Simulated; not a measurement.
## The hydrogen on a lattice site H_O in In2Si2O7 (C2/m) at charge −1

One charge state (−1) of a hydrogen on a lattice site in In2Si2O7 (C2/m), run in a cell of 44 host atoms with 1 O taken out and 1 H put in.

Program: an electronic-structure code. Level of theory: plane-wave PAW DFT, PBEsol; relaxation and single points of a defect supercell at fixed charge in a uniform background. Results are calculated unless marked as measured.

## Step 1: The starting structure

The cell holds 44 atoms: 8 In, 8 Si, 27 O and 1 H. Its edges and angles: a = 9.855 Å, b = 7.251 Å, c = 10.900 Å, α = 62.0°, β = 50.8°, γ = 77.5°. It derives from In2Si2O7 (space group C2/m). Nearest the centre at fractional (0.570, 0.649, 0.587): H28 at 0.00 Å, Si11 at 1.64 Å, In8 at 2.12 Å, In2 at 2.24 Å, O35 at 2.64 Å, O18 at 2.66 Å, O21 at 2.71 Å, O43 at 2.72 Å. The cell carries charge −1.

Known beforehand: the electronic dielectric constant, principal values (3.35, 3.50, 3.70), and the static one, principal values (8.21, 8.85, 11.48), computed on the host (DFPT, PBEsol).

The cell's shortest repeat is 7.3 Å.

## Step 2: Geometry, PBEsol

Each atom starts 0.08 Å or so off its site in a random direction. Forces are taken at one point at (¼, ¼, ¼). The cell holds 1 electron more than the neutral one, with a uniform background that keeps it neutral on the whole.

The input, qm1.relax/input.yaml:

```yaml
crystal:
  lattice:
    - [-1.04047277, 8.64923477, 4.60844663]
    - [5.59263573, 0.0, 4.6144771]
    - [6.6331085, 8.64923477, 0.00603047]
  atoms:
    - { symbol: In, position: [0.34620636, 0.65379364, 0.34620636] }
    - { symbol: In, position: [0.34620636, 0.65379364, 0.84620636] }
    - { symbol: In, position: [0.84620636, 0.15379364, 0.34620636] }
    - { symbol: In, position: [0.84620636, 0.15379364, 0.84620636] }
    - { symbol: In, position: [0.15379364, 0.84620636, 0.15379364] }
    - { symbol: In, position: [0.15379364, 0.84620636, 0.65379364] }
    - { symbol: In, position: [0.65379364, 0.34620636, 0.15379364] }
    - { symbol: In, position: [0.65379364, 0.34620636, 0.65379364] }
    - { symbol: Si, position: [0.09404068, 0.31571502, 0.40595932] }
    - { symbol: Si, position: [0.09404068, 0.31571502, 0.90595932] }
    - { symbol: Si, position: [0.59404068, 0.81571502, 0.40595932] }
    - { symbol: Si, position: [0.59404068, 0.81571502, 0.90595932] }
    - { symbol: Si, position: [0.40595932, 0.18428498, 0.09404068] }
    - { symbol: Si, position: [0.40595932, 0.18428498, 0.59404068] }
    - { symbol: Si, position: [0.90595932, 0.68428498, 0.09404068] }
    - { symbol: Si, position: [0.90595932, 0.68428498, 0.59404068] }
    - { symbol: O, position: [0.43014603, 0.35124674, 0.41306831] }
    - { symbol: O, position: [0.43014603, 0.35124674, 0.91306831] }
    - { symbol: O, position: [0.93014603, 0.85124674, 0.41306831] }
    - { symbol: O, position: [0.93014603, 0.85124674, 0.91306831] }
    - { symbol: O, position: [0.41306831, 0.80553892, 0.43014603] }
    - { symbol: O, position: [0.41306831, 0.80553892, 0.93014603] }
    - { symbol: O, position: [0.91306831, 0.30553892, 0.43014603] }
    - { symbol: O, position: [0.91306831, 0.30553892, 0.93014603] }
    - { symbol: O, position: [0.06985397, 0.14875326, 0.08693169] }
    - { symbol: O, position: [0.06985397, 0.14875326, 0.58693169] }
    - { symbol: O, position: [0.56985397, 0.64875326, 0.08693169] }
    - { symbol: H, position: [0.56985397, 0.64875326, 0.58693169] }
    - { symbol: O, position: [0.08693169, 0.69446108, 0.06985397] }
    - { symbol: O, position: [0.08693169, 0.69446108, 0.56985397] }
    - { symbol: O, position: [0.58693169, 0.19446108, 0.06985397] }
    - { symbol: O, position: [0.58693169, 0.19446108, 0.56985397] }
    - { symbol: O, position: [0.25, 0.25, 0.25] }
    - { symbol: O, position: [0.25, 0.25, 0.75] }
    - { symbol: O, position: [0.75, 0.75, 0.25] }
    - { symbol: O, position: [0.75, 0.75, 0.75] }
    - { symbol: O, position: [0.33731035, 0.94518124, 0.16268965] }
    - { symbol: O, position: [0.33731035, 0.94518124, 0.66268965] }
    - { symbol: O, position: [0.83731035, 0.44518124, 0.16268965] }
    - { symbol: O, position: [0.83731035, 0.44518124, 0.66268965] }
    - { symbol: O, position: [0.16268965, 0.55481876, 0.33731035] }
    - { symbol: O, position: [0.16268965, 0.55481876, 0.83731035] }
    - { symbol: O, position: [0.66268965, 0.05481876, 0.33731035] }
    - { symbol: O, position: [0.66268965, 0.05481876, 0.83731035] }
  host:
    repeats: [1, 1, 1]
    atoms:
      - { symbol: In, position: [0.34620636, 0.65379364, 0.34620636] }
      - { symbol: In, position: [0.34620636, 0.65379364, 0.84620636] }
      # ... 42 more atoms of the perfect host
total_charge: -1
basis:
  ecutwfc: 420
  xc_grid: 2
hamiltonian:
  xc: pbesol
kpoints:
  mp_grid: { grid: [1, 1, 1], shift: [0.25, 0.25, 0.25] }
scf:
  occupations: { method: fixed }
  max_iter: 100
output:
  forces: true
  charged_corrections:
    epsilon: [[3.69, 0.0, 0.05], [0.0, 3.5, 0.0], [0.05, 0.0, 3.36]]
    static_epsilon: [[11.04, 0.0, -1.11], [0.0, 8.85, 0.0], [-1.11, 0.0, 8.65]]
    defect_position: [0.569902, 0.648773, 0.585768]
relax:
  f_tol: 0.01
  max_steps: 80
  random_displacement: { amplitude: 0.08, seed: 7488 }
checkpoint:
  write: "../qm1.relax.run"
  compress: false
  write_wavefunctions: true
  write_every: 100000
```

Started as:

```console
$ dft run input.yaml --threads 8 --pin off --max-ram 13189MiB --backend cpu --events-out ev --progress --plain --runs-dir out
```

Numbers of over 12 decimals in the logs are rounded to 6 here.

The program printed:

```text
[... repeated set-up lines and file paths are left out, and long positions are rounded to six places ...]
Engine: dft, aarch64-unknown-linux-gnu
Pseudopotentials: kind: paw
Pseudopotential: In, paw, valence charge 13, recommended cutoff 420 eV (normal), In.paw
Pseudopotential: Si, paw, valence charge 4, recommended cutoff 420 eV (normal), Si.paw
Pseudopotential: O, paw, valence charge 6, recommended cutoff 420 eV (normal), O.paw
Pseudopotential: H, paw, valence charge 1, recommended cutoff 420 eV (normal), H.paw
Functional definition: PBEsol
  exchange = pbesol_x
  correlation = pbesol_c
Crystal: 44 atoms, lattice volume = 528.894 Å³
Basis set: ecut = 420 eV, 10349 PW (Γ), exchange–correlation on 144×100×150 points (8 copies of the dense FFT grid, shifted against one another)
Bands: 194, of which v1, the nominal top of the filled ones, is band 150 counted from 1 (149 counted from 0)
Symmetry: 1 space group operations
k-points: 1
Non-local potential: In, projectors of the file, l = 0: 2, l = 1: 2, l = 2: 2, l = 3: 2
Non-local potential: Si, projectors of the file, l = 0: 2, l = 1: 2, l = 2: 2
Non-local potential: O, projectors of the file, l = 0: 2, l = 1: 2, l = 2: 1
Non-local potential: H, projectors of the file, l = 0: 2, l = 1: 1
PAW form: soft (Blöchl's): semilocal exchange-correlation on the pseudo side does not see the compensation charge
PAW frozen core: In, regenerated for the run's functional, and the local potential with it (the file was generated under x = pbe(κ = 0.804, μ = 0.219515), c = pbe(β = 0.066725))
PAW frozen core: Si, regenerated for the run's functional, and the local potential with it (the file was generated under x = pbe(κ = 0.804, μ = 0.219515), c = pbe(β = 0.066725))
PAW frozen core: O, regenerated for the run's functional, and the local potential with it (the file was generated under x = pbe(κ = 0.804, μ = 0.219515), c = pbe(β = 0.066725))
PAW one-centre angular grid: In, 590 points (default); XC on 64 Gauss nodes
PAW one-centre angular grid: Si, 110 points (default); XC on 64 Gauss nodes
PAW one-centre angular grid: O, 110 points (default); XC on 64 Gauss nodes
PAW one-centre angular grid: H, 110 points (default); XC on 64 Gauss nodes
Initial density: superposition of atomic densities (neutral atoms scaled as one to the charged cell's electrons: chi_scale 0, normalization atom), corrected by the library's trained network
Initial wavefunctions: pseudopotential atomic-orbital guess
Functional: x = pbesol(κ = 0.804, μ = 0.123457), c = pbesol(β = 0.046)
SCF iter   1: F=—  HF=-64349.122807 eV  |F-HF|=—  |Δ(HF+E_count)|=         —  Δρ=2.45e-2  dr2=3.66e0  ethr=1.77e-3  ⟨swp⟩=5.0  Hψ=639  notcnv=0  defer=42
preconditioner: auto → Resta (q_TF=auto, 2.482 Å⁻¹)  ε∞=3.9  [insulator: Δε(μ)=0.526 eV  Ē_g=16.373 eV  n_scr=134 (ndim 8)  ℏωp=28.0 eV  f_vac=0.052  ε∞_Penn≈3.9]
SCF iter   2: F=—  HF=-64348.283863 eV  |F-HF|=—  |Δ(HF+E_count)|=   8.39e-1  Δρ=6.87e-3  dr2=2.55e-1  ethr=1.22e-3  ⟨swp⟩=3.0  Hψ=286  notcnv=0  defer=42
SCF iter   3: F=—  HF=-64348.240447 eV  |F-HF|=—  |Δ(HF+E_count)|=   4.34e-2  Δρ=2.88e-3  dr2=4.91e-2  ethr=8.51e-5  ⟨swp⟩=3.0  Hψ=254  notcnv=0  defer=42
SCF iter   4: F=—  HF=-64348.235556 eV  |F-HF|=—  |Δ(HF+E_count)|=   4.89e-3  Δρ=1.58e-3  dr2=1.61e-2  ethr=1.64e-5  ⟨swp⟩=2.0  Hψ=227  notcnv=0  defer=42
SCF iter   5: F=—  HF=-64348.233915 eV  |F-HF|=—  |Δ(HF+E_count)|=   1.64e-3  Δρ=4.14e-4  dr2=1.36e-3  ethr=5.37e-6  ⟨swp⟩=2.0  Hψ=287  notcnv=0  defer=42
SCF iter   6: F=—  HF=-64348.234456 eV  |F-HF|=—  |Δ(HF+E_count)|=   5.41e-4  Δρ=1.93e-4  dr2=2.21e-4  ethr=4.52e-7  ⟨swp⟩=2.0  Hψ=249  notcnv=0  defer=39
SCF iter   7: F=—  HF=-64348.234533 eV  |F-HF|=—  |Δ(HF+E_count)|=   7.66e-5  Δρ=1.02e-4  dr2=5.22e-5  ethr=7.36e-8  ⟨swp⟩=2.0  Hψ=308  notcnv=0  defer=42
SCF iter   8: F=—  HF=-64348.234545 eV  |F-HF|=—  |Δ(HF+E_count)|=   1.18e-5  Δρ=2.54e-5  dr2=3.30e-6  ethr=1.74e-8  ⟨swp⟩=2.0  Hψ=285  notcnv=0  defer=42
SCF iter   9: F=-64348.234547 eV  HF=-64348.234547 eV  |F-HF|=2.33e-7  |Δ(HF+E_count)|=   2.63e-6  Δρ=1.39e-5  dr2=9.54e-7  ethr=8.33e-10  ⟨swp⟩=4.0  Hψ=581  notcnv=0
SCF 1 converged in 9 iterations: F = -64348.234547 eV  dr2 = 9.54e-7
  greatest PAW one-centre occupation: 0.991 electrons in one spin orbital (limit 2), on the In atom at site 6 (counted from 0), in its partial waves of l = 2
relax step   1: F+E_penalty+E_count = -64348.23454708 eV  Δ(F+E_penalty+E_count) = +0.000e0 eV  max|allowed force component| = 4.930e0 eV/Å  Δτ_max = 0.0000 Å  (9 SCF iters, dr2 threshold 2.50e-6 eV, accepted)
[... the SCF cycles and remarks between the steps are left out from here to the last step ...]
relax step   2: F+E_penalty+E_count = -64350.57726653 eV  Δ(F+E_penalty+E_count) = -2.343e0 eV  max|allowed force component| = 2.739e0 eV/Å  Δτ_max = 0.1942 Å  (7 SCF iters, dr2 threshold 1.00e-4 eV, accepted)
relax step   3: F+E_penalty+E_count = -64351.52030419 eV  Δ(F+E_penalty+E_count) = -9.430e-1 eV  max|allowed force component| = 5.581e-1 eV/Å  Δτ_max = 0.1301 Å  (6 SCF iters, dr2 threshold 1.00e-4 eV, accepted)
relax step   4: F+E_penalty+E_count = -64351.64829657 eV  Δ(F+E_penalty+E_count) = -1.280e-1 eV  max|allowed force component| = 3.410e-1 eV/Å  Δτ_max = 0.2000 Å  (7 SCF iters, dr2 threshold 1.95e-5 eV, accepted)
relax step   5: F+E_penalty+E_count = -64351.70152828 eV  Δ(F+E_penalty+E_count) = -5.323e-2 eV  max|allowed force component| = 3.272e-1 eV/Å  Δτ_max = 0.0809 Å  (7 SCF iters, dr2 threshold 7.27e-6 eV, accepted)
relax step   6: F+E_penalty+E_count = -64351.73338181 eV  Δ(F+E_penalty+E_count) = -3.185e-2 eV  max|allowed force component| = 3.650e-1 eV/Å  Δτ_max = 0.0516 Å  (5 SCF iters, dr2 threshold 4.00e-5 eV, accepted)
relax step   7: F+E_penalty+E_count = -64351.74926651 eV  Δ(F+E_penalty+E_count) = -1.588e-2 eV  max|allowed force component| = 3.940e-1 eV/Å  Δτ_max = 0.2000 Å  (6 SCF iters, dr2 threshold 1.00e-4 eV, accepted)
relax step   8: F+E_penalty+E_count = -64351.78704307 eV  Δ(F+E_penalty+E_count) = -3.778e-2 eV  max|allowed force component| = 2.553e-1 eV/Å  Δτ_max = 0.1101 Å  (6 SCF iters, dr2 threshold 1.00e-4 eV, accepted)
relax step   9: F+E_penalty+E_count = -64351.80738285 eV  Δ(F+E_penalty+E_count) = -2.034e-2 eV  max|allowed force component| = 4.004e-1 eV/Å  Δτ_max = 0.2000 Å  (6 SCF iters, dr2 threshold 2.74e-5 eV, accepted)
relax step  10: F+E_penalty+E_count = -64351.82172494 eV  Δ(F+E_penalty+E_count) = -1.434e-2 eV  max|allowed force component| = 1.056e-1 eV/Å  Δτ_max = 0.0484 Å  (5 SCF iters, dr2 threshold 6.73e-5 eV, accepted)
relax step  11: F+E_penalty+E_count = -64351.82393710 eV  Δ(F+E_penalty+E_count) = -2.212e-3 eV  max|allowed force component| = 5.676e-2 eV/Å  Δτ_max = 0.0225 Å  (6 SCF iters, dr2 threshold 7.76e-7 eV, accepted)
relax step  12: F+E_penalty+E_count = -64351.82421380 eV  Δ(F+E_penalty+E_count) = -2.767e-4 eV  max|allowed force component| = 6.609e-2 eV/Å  Δτ_max = 0.0191 Å  (7 SCF iters, dr2 threshold 2.24e-7 eV, accepted)
relax step  13: F+E_penalty+E_count = -64351.82600540 eV  Δ(F+E_penalty+E_count) = -1.792e-3 eV  max|allowed force component| = 4.928e-2 eV/Å  Δτ_max = 0.0204 Å  (5 SCF iters, dr2 threshold 1.26e-6 eV, accepted)
relax step  14: F+E_penalty+E_count = -64351.82695785 eV  Δ(F+E_penalty+E_count) = -9.525e-4 eV  max|allowed force component| = 2.620e-2 eV/Å  Δτ_max = 0.0344 Å  (6 SCF iters, dr2 threshold 1.35e-6 eV, accepted)
relax step  15: F+E_penalty+E_count = -64351.82746320 eV  Δ(F+E_penalty+E_count) = -5.053e-4 eV  max|allowed force component| = 4.866e-2 eV/Å  Δτ_max = 0.0157 Å  (7 SCF iters, dr2 threshold 1.94e-7 eV, accepted)
relax step  16: F+E_penalty+E_count = -64351.82764252 eV  Δ(F+E_penalty+E_count) = -1.793e-4 eV  max|allowed force component| = 1.119e-2 eV/Å  Δτ_max = 0.0056 Å  (5 SCF iters, dr2 threshold 6.69e-7 eV, accepted)
relax step  17: F+E_penalty+E_count = -64351.82766923 eV  Δ(F+E_penalty+E_count) = -2.671e-5 eV  max|allowed force component| = 1.011e-2 eV/Å  Δτ_max = 0.0065 Å  (6 SCF iters, accepted)
SCF iter   1: F=—  HF=-64351.827783 eV  |F-HF|=—  |Δ(HF+E_count)|=         —  Δρ=1.76e-4  dr2=9.11e-5  ethr=3.47e-7  ⟨swp⟩=4.0  Hψ=401  notcnv=0  defer=42
SCF iter   2: F=—  HF=-64351.827722 eV  |F-HF|=—  |Δ(HF+E_count)|=   6.05e-5  Δρ=8.56e-5  dr2=1.95e-5  ethr=3.04e-8  ⟨swp⟩=2.0  Hψ=325  notcnv=0  defer=38
SCF iter   3: F=—  HF=-64351.827718 eV  |F-HF|=—  |Δ(HF+E_count)|=   3.91e-6  Δρ=2.29e-5  dr2=2.01e-6  ethr=6.51e-9  ⟨swp⟩=2.0  Hψ=279  notcnv=0  defer=38
SCF iter   4: F=—  HF=-64351.827718 eV  |F-HF|=—  |Δ(HF+E_count)|=   2.53e-7  Δρ=8.78e-6  dr2=3.46e-7  ethr=6.69e-10  ⟨swp⟩=2.0  Hψ=302  notcnv=0  defer=38
SCF iter   5: F=-64351.827718 eV  HF=-64351.827718 eV  |F-HF|=1.62e-9  |Δ(HF+E_count)|=   4.80e-8  Δρ=1.95e-6  dr2=2.24e-8  ethr=3.33e-11  ⟨swp⟩=4.0  Hψ=577  notcnv=0
SCF 18 converged in 5 iterations: F = -64351.827718 eV  dr2 = 2.24e-8
relax step  18: F+E_penalty+E_count = -64351.82771816 eV  Δ(F+E_penalty+E_count) = -4.893e-5 eV  max|allowed force component| = 4.560e-3 eV/Å  Δτ_max = 0.0023 Å  (5 SCF iters, accepted)
NSCF: frozen V_eff on 1 k-points
the band table was solved once a step of the walk had ended and its energy, with any forces and stress, was formed, with the checks that follow a solve (956 applications of the Hamiltonian). They found nothing against the state; [...]
SCF converged after 5 iterations
Free energy (F): -64351.827718 eV
Harris-Foulkes:  -64351.827718 eV  (|F-HF|=1.62e-9)
Internal energy: -64351.827718 eV  (E = F + TS)
E sigma→0 (E₀):  -64351.827718 eV
Fermi energy:    8.842363 eV
--- Per-component energies (eV) ---
  E_band       = -510.279760
  E_kinetic    = 7129.652726
  E_local      = -20342.497105  (includes V_loc(G=0)·N_el)
  E_nonlocal   = 4487.839020
  E_hartree    = 7718.415741
  E_xc         = -4132.664150
  E_vxc        = -3727.753313  (∫ρ·V_xc dr)
  E_paw        = -40840.937734  (= ΣΔE_a)
  E_vpaw       = -3494.415510  (= ΣTr[D̂ρ^β])
  E_aug_tail   = 0.066590  (compensation charges beyond the density's cutoff)
  E_ewald      = -18374.795284
  E_core_change = 3.092479  (= ΣΔE_core)
  E_smearing   = -0.000000  (= −TS)
  E_closure    = -0.000000  (closes the sum)
  E_deformation_potential = -15.181766  (in the stress; not in F)
  Σ components = -64351.827718   (vs F -64351.827718, Δ=0.00e0)
--- Forces (eV/Å), atoms counted from 1 ---
  atom   1  In    -0.00059614     0.00174656     0.00000696
  atom   2  In     0.00167745     0.00035961     0.00239939
  [... 5 atoms left out ...]
  atom   8  In    -0.00427397     0.00221242    -0.00317244
  [... 2 atoms left out ...]
  atom  11  Si     0.00262850    -0.00343838     0.00118056
  [... 6 atoms left out ...]
  atom  18  O     -0.00031073     0.00150641    -0.00384922
  atom  19  O     -0.00097484    -0.00044785     0.00077848
  [... 1 atom left out ...]
  atom  21  O      0.00042161     0.00157657     0.00168271
  [... 6 atoms left out ...]
  atom  28  H     -0.00134953    -0.00187543     0.00260849
  [... 6 atoms left out ...]
  atom  35  O      0.00008940     0.00292932    -0.00217439
  [... 2 atoms left out ...]
  atom  38  O      0.00151777    -0.00311662     0.00079907
  [... 4 atoms left out ...]
  atom  43  O      0.00025078     0.00148798     0.00000965
  [... 1 atom left out ...]
  max |Σ_I F_I| component: 4.50e-5 eV/Å
--- Charged-cell corrections in eV (Makov–Payne, q = -1.000 e, ε = [[11.040, 0.000, -1.110], [0.000, 8.850, 0.000], [-1.110, 0.000, 8.650]]) ---
  F (periodic)     = -64351.827718  (uncorrected; the corrections below are reported, never added to it)
  E_corr1          = +0.267753  (monopole, q²α_M/2ε̄L, of the cell on which ε is isotropic)
  F Makov-Payne    = -64351.559965  (F + E_corr1; no measured alignment; for a localised charge, not one spread in a band: unchecked)
  no potential alignment in this run, which stands beside a crystal: run the host's input off dft write-host-input, and read the two finished runs by dft place-levels (neither reads a slab, a wire or a sheet, whose cell leaves a vacuum)
--- Band table (eV) ---
  k-point 0: bands = ["-12.8012", "-12.5995", "-12.5123", "-12.4525", [... 186 left out ...] "17.1040", "17.1790", "17.2476", "17.3789"]
--- Relaxed structure (18 steps of the walk, 18 accepted, 0 SCFs on fresh bases) ---
  F+E_penalty+E_count = -64351.82771816 eV   max|allowed force component| = 4.560e-3 eV/Å
  atoms:
    - { symbol: In, position: [0.342556, 0.649611, 0.349659] }
    - { symbol: In, position: [0.327278, 0.654855, 0.862546] }
    [... 5 atoms left out ...]
    - { symbol: In, position: [0.633352, 0.355622, 0.652456] }
    [... 2 atoms left out ...]
    - { symbol: Si, position: [0.591024, 0.840713, 0.393877] }
    [... 6 atoms left out ...]
    - { symbol: O, position: [0.389963, 0.360326, 0.958241] }
    - { symbol: O, position: [0.922265, 0.844571, 0.414576] }
    [... 1 atom left out ...]
    - { symbol: O, position: [0.407094, 0.802827, 0.433577] }
    [... 6 atoms left out ...]
    - { symbol: H, position: [0.581862, 0.742919, 0.551852] }
    [... 6 atoms left out ...]
    - { symbol: O, position: [0.736103, 0.734400, 0.264501] }
    [... 2 atoms left out ...]
    - { symbol: O, position: [0.331884, 0.937889, 0.662058] }
    [... 4 atoms left out ...]
    - { symbol: O, position: [0.675059, 0.077991, 0.301534] }
    [... 1 atom left out ...]
```

Run time: 72 s. Hardware: 8 threads of Arm Neoverse N1, shared host; peak memory 1.1 GiB; 8.2 min of CPU time.

Relaxation path:

```
step  energy less that of the first step (eV)  largest force component (eV/Å)
   1                                   0.0000                          4.9300
   2                                  -2.3427                          2.7387
   3                                  -3.2858                          0.5581
   4                                  -3.4137                          0.3410
   5                                  -3.4670                          0.3272
   6                                  -3.4988                          0.3650
   7                                  -3.5147                          0.3940
   8                                  -3.5525                          0.2553
   9                                  -3.5728                          0.4004
  10                                  -3.5872                          0.1056
  11                                  -3.5894                          0.0568
  12                                  -3.5897                          0.0661
  13                                  -3.5915                          0.0493
  14                                  -3.5924                          0.0262
  15                                  -3.5929                          0.0487
  16                                  -3.5931                          0.0112
  17                                  -3.5931                          0.0101
  18                                  -3.5932                          0.0046
```

The atoms that moved most (Å, from the sites as typed, ahead of the random displacement, the mean shift of all atoms taken out):

```
atom      dx      dy      dz  length
 H28   0.269  -0.187   0.493   0.592
 O33   0.028   0.535  -0.108   0.547
 O18   0.380   0.055  -0.140   0.408
 O32  -0.310   0.044  -0.201   0.372
 O43  -0.133  -0.190   0.167   0.286
 O23  -0.213   0.059   0.028   0.223
 In8   0.053  -0.176  -0.048   0.190
Si11   0.050  -0.119   0.104   0.166
```

The largest force component ends at 0.0046 eV/Å, within the tolerance of 0.01 eV/Å. The energy fell by 3.59 eV, counted from the randomly displaced start.

Neighbours of H28 at the end:

```
atom  distance (Å)
Si11         1.470
 O43         2.400
 O38         2.420
 In2         2.467
 O35         2.499
 In8         2.557
 O21         2.603
 O19         2.779
```

(Part 1 of 2 ends here.)

[Logs are printed without paths, hosts, clocks, repeated set-up lines and the standing remarks that a program may print on its own settings, such as how far it seeks lower states.]

[Hosts, paths, dates, database ids (printed as entryN), source tags and the programs' standing remarks are cut or masked in the printed files.]

[A defect's name tells the site on which it was built; relaxed atoms can leave that site.]

[For some hosts the program warned that the k-mesh of the response run may be too coarse for force constants and the static dielectric constant; such warnings are not shown here.]
